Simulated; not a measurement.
# HgS (Cinnabar): converging the G0W0 gap, part 2 of 2

Aim: see how the G0W0 gap of HgS (Cinnabar) on PBE moves with empty bands and screening cutoff, and what each rung costs.

G0W0 on PBE, plane waves, PAW. Known limits of the many-body steps: not at the basis limit; no spin-orbit coupling.

So far. Step 4 (907 empty bands, screening to 200 eV): Against the run with 6×6×2 mesh, 421 empty bands, screening to 120 eV, the gap moves by +0.011 eV.

### Step 5. Changing the frequency model: 6×6×2 mesh, 421 empty bands, screening to 120 eV, plasmon pole

A plasmon pole stands in for the full frequency dependence of the screening; this run shows what that costs in accuracy. Bands and cutoff differ from the step before, so it is read against an earlier run that matches them.

Input file input.yaml:

```yaml
crystal:
  lattice:
    - [4.145, 0.0, 0.0]
    - [-2.0725, 3.5896752987, 0.0]
    - [0.0, 0.0, 9.496]
  atoms:
    - { symbol: Hg, position: [0.7198, 0.0, 0.6666666667] }
    - { symbol: Hg, position: [0.0, 0.7198, 0.3333333333] }
    - { symbol: Hg, position: [0.2802, 0.2802, 0.0] }
    - { symbol: S, position: [0.4889, 0.0, 0.1666666667] }
    - { symbol: S, position: [0.0, 0.4889, 0.8333333333] }
    - { symbol: S, position: [0.5111, 0.5111, 0.5] }
kpoints:
  mp_grid: { grid: [6, 6, 2] }
hamiltonian:
  xc: pbe
scf:
  occupations: { method: fixed }
gw:
  n_empty_bands: 421
  ecut_chi: 120
  qp_bands: [v2, c2]
  qp_kpoints: band_edges
  screening: { model: godby_needs }
```

Run with:

```sh
$ dft run input.yaml --threads 3 --pin off --max-ram 92160MiB --backend cuda --events-out ev --progress --plain --runs-dir out --devices 1 --max-vram 13GiB  # rebuilt from the run's record
```

Numbers of over 12 decimals in the logs are rounded to 6 here.

Output:

```text
GPUs: using 1 of 1 available (devices: 1).
[...]
GPU FFT provider: cuFFT
GPU libraries: cuBLAS 13.8.2, cuFFT 12.4.0, cuSOLVER 12.3.4
Crystal: 6 atoms, lattice volume = 141.293 Å³
Basis set: ecut = 420 eV, 2683 PW (Γ)
Bands: 47, of which v1, the nominal top of the filled ones, is band 39 counted from 1 (38 counted from 0)
Symmetry: 6 space group operations
[...]
k-points: 14 of 72 (time reversal used)
[...]
1    41     11.2644   -13.4965    -3.4925   -17.3633  0.8005    11.6392    11.6387  root
[...]
12    38      8.1071   -20.1181     2.2858   -17.2394  0.7865     7.5122     7.5142  root
    12    39      8.1071   -20.1181     2.2858   -17.2394  0.7865     7.5122     7.5142  root
    12    40     11.3863   -10.5170    -3.7595   -14.6247  0.8111    11.7350    11.7344  root
    12    41     11.7091   -10.4553    -3.8508   -14.6674  0.8081    12.0710    12.0704  root
[key lines of the parts left out:]
SCF converged after 6 iterations
Free energy (F): -44147.268770 eV
Fermi energy:    8.896247 eV
```

Wall time 55 s (1 × NVIDIA H100 80GB HBM3 (shared by 6 runs) with 3 threads of AMD EPYC 7R13 (Zen 3), shared host); peak memory 2.7 GiB; 1.9 min of CPU time.

This step gave:

| Property | Result |
| --- | --- |
| bands summed | 460 |
| plasmon-pole fit frequency | 27.59 eV |
| RPA ε∞ on this mesh (eigenvalues) | 7.301, 7.301, 9.547 |
| plane waves in the screening matrix | 425 |
| G0W0 gap on the mesh | 2.278 eV |
| k of the valence top | 0, 0, 0 |
| k of the conduction bottom | 0, 0, 0 |
| starting gap on the mesh | 1.448 eV |
| least direct G0W0 gap on the computed points | 2.278 eV |

Against the run with 6×6×2 mesh, 421 empty bands, screening to 120 eV, the gap moves by +0.05 eV.

### Step 6. Changing the files: 6×6×2 mesh, 421 empty bands, screening to 120 eV, hard PAW files

Other atomic data (hard PAW) test the pseudisation: the cutoff goes from 420 to 690 eV, with the same valence electrons.

input.yaml: that of step 5 with these lines changed.

```diff
@@ -16,2 +16,3 @@
   xc: pbe
+  pseudopotentials: { kind: paw, source: dft }
 scf:
@@ -23,2 +24,2 @@
   qp_kpoints: band_edges
-  screening: { model: godby_needs }
+  screening: { model: contour_deformation }
```

Output:

```text
GPUs: using 1 of 1 available (devices: 1).
[...]
GPU FFT provider: cuFFT
GPU libraries: cuBLAS 13.8.2, cuFFT 12.4.0, cuSOLVER 12.3.4
Crystal: 6 atoms, lattice volume = 141.293 Å³
Basis set: ecut = 690 eV, 5795 PW (Γ)
Bands: 47, of which v1, the nominal top of the filled ones, is band 39 counted from 1 (38 counted from 0)
Symmetry: 6 space group operations
[...]
k-points: 14 of 72 (time reversal used)
[...]
1    41     11.2843   -13.4923    -3.5323   -17.3539  0.7712    11.6151    11.6137  root
[...]
12    38      8.1285   -20.1062     2.3160   -17.2255  0.7446     7.5574     7.5639  root
    12    39      8.1285   -20.1062     2.3160   -17.2255  0.7446     7.5574     7.5639  root
    12    40     11.4054   -10.5141    -3.8222   -14.6163  0.7859    11.6864    11.6854  root
    12    41     11.7284   -10.4518    -3.8930   -14.6594  0.7764    12.0446    12.0431  root
[key lines of the parts left out:]
SCF converged after 8 iterations
Free energy (F): -44249.698095 eV
Fermi energy:    8.917109 eV
```

Wall time 89 s (1 × NVIDIA H100 80GB HBM3 (shared by 6 runs) with 3 threads); peak memory 2.2 GiB; 2.3 min of CPU time.

This step gave:

```yaml
bands_summed: 460
rpa_eps_infinity_on_this_mesh_eigenvalues: 7.302, 7.302, 9.555
plane_waves_in_the_screening_matrix: 425
g0w0_gap_on_the_mesh: 2.218 eV
k_of_the_valence_top: 0, 0, 0
k_of_the_conduction_bottom: 0, 0, 0
starting_gap_on_the_mesh: 1.448 eV
least_direct_g0w0_gap_on_the_computed_points: 2.218 eV
```

Against the run with 6×6×2 mesh, 421 empty bands, screening to 120 eV, the gap moves by −0.007 eV.

### Step 7. The runs together

Times are wall times on 1 × NVIDIA H100 80GB HBM3 (shared by 6 runs) with 3 threads of AMD EPYC 7R13 (Zen 3), shared host, good to a factor of about two.

```
 mesh        files            frequency  bands summed  cutoff (eV)  start (eV)  G0W0 (eV)     time  host memory (GiB)
6×6×2  default PAW  contour deformation           188           60       1.448      2.199     20 s                1.3
6×6×2  default PAW  contour deformation           460          120       1.448      2.225     41 s                1.8
6×6×2  default PAW  contour deformation           946          200       1.448      2.235  2.7 min                3.5
6×6×2  default PAW         plasmon pole           460          120       1.448      2.278     55 s                2.7
6×6×2     hard PAW  contour deformation           460          120       1.448      2.218     89 s                2.2
```

The parts of the quasiparticle energy at the two band edges (eV; QP = start + Σx + Σc − Vxc):

| run | edge | start | Σx | Σc | Vxc | Z | QP |
| --- | --- | --- | --- | --- | --- | --- | --- |
| 188 bands | valence top | 8.90 | -20.66 | 2.64 | -17.85 | 0.75 | 8.73 |
| 188 bands | conduction bottom | 10.34 | -15.35 | -2.44 | -18.38 | 0.78 | 10.93 |
| 460 bands | valence top | 8.90 | -20.66 | 2.29 | -17.85 | 0.75 | 8.38 |
| 460 bands | conduction bottom | 10.34 | -15.35 | -2.77 | -18.38 | 0.78 | 10.60 |
| 946 bands | valence top | 8.90 | -20.66 | 2.11 | -17.85 | 0.74 | 8.20 |
| 946 bands | conduction bottom | 10.34 | -15.35 | -2.93 | -18.38 | 0.77 | 10.44 |

### Step 8. Results

```json
{
 "188 bands, 60 eV": "2.199 eV",
 "460 bands, 120 eV": "2.225 eV",
 "946 bands, 200 eV": "2.235 eV",
 "estimated limit in bands and cutoff": "2.25 eV",
 "mesh and start": "6×6×2, PBE"
}
```

A line in one over the bands through the two highest rungs gives 2.25 eV, +0.01 eV from the top rung; the pair below gives 2.24 eV, in fair agreement. The rungs stand 0.05 eV (188 bands), 0.02 eV (460 bands) and 0.01 eV (946 bands) from it. From 188 to 946 bands the gap moves by +0.04 eV while the time grows 8.1-fold. Σc changes by −0.52 eV at the valence top and −0.49 eV at the conduction bottom, so the levels themselves move more than the gap between them. The plasmon-pole model gives +0.05 eV against contour deformation, 7 % of the correction, and saved no time in this program. Hard PAW files move the gap by −0.01 eV at equal bands and cutoff, +0.0001 eV of it in the start. The cheapest rung within 0.1 eV of this estimate is that with 188 bands (20 s). The 6×6×2 mesh misses a band edge: over a band path and its finer mesh (run apart) the PBE gap is 1.41 eV, so the G0W0 gap over the zone may lie about 0.03 eV below its value on the mesh. The many-body steps are scalar-relativistic: spin-orbit coupling is not in them.

[Paths, hosts, dates, memory and timing lines, banners, echoed tables and standing remarks are left out of the program output.]

[Logs are printed without paths, hosts, clocks, repeated set-up lines and the standing remarks that a program may print on its own settings, such as how far it seeks lower states.]

[Runs of the session that timed out or met a known fault of the program may be left out.]

[Cells called generated may have been cut or substituted from an entry of the Crystallography Open Database or the Materials Project.]

[Hosts, paths, dates, database ids (printed as entryN), source tags and the programs' standing remarks are cut or masked in the printed files.]
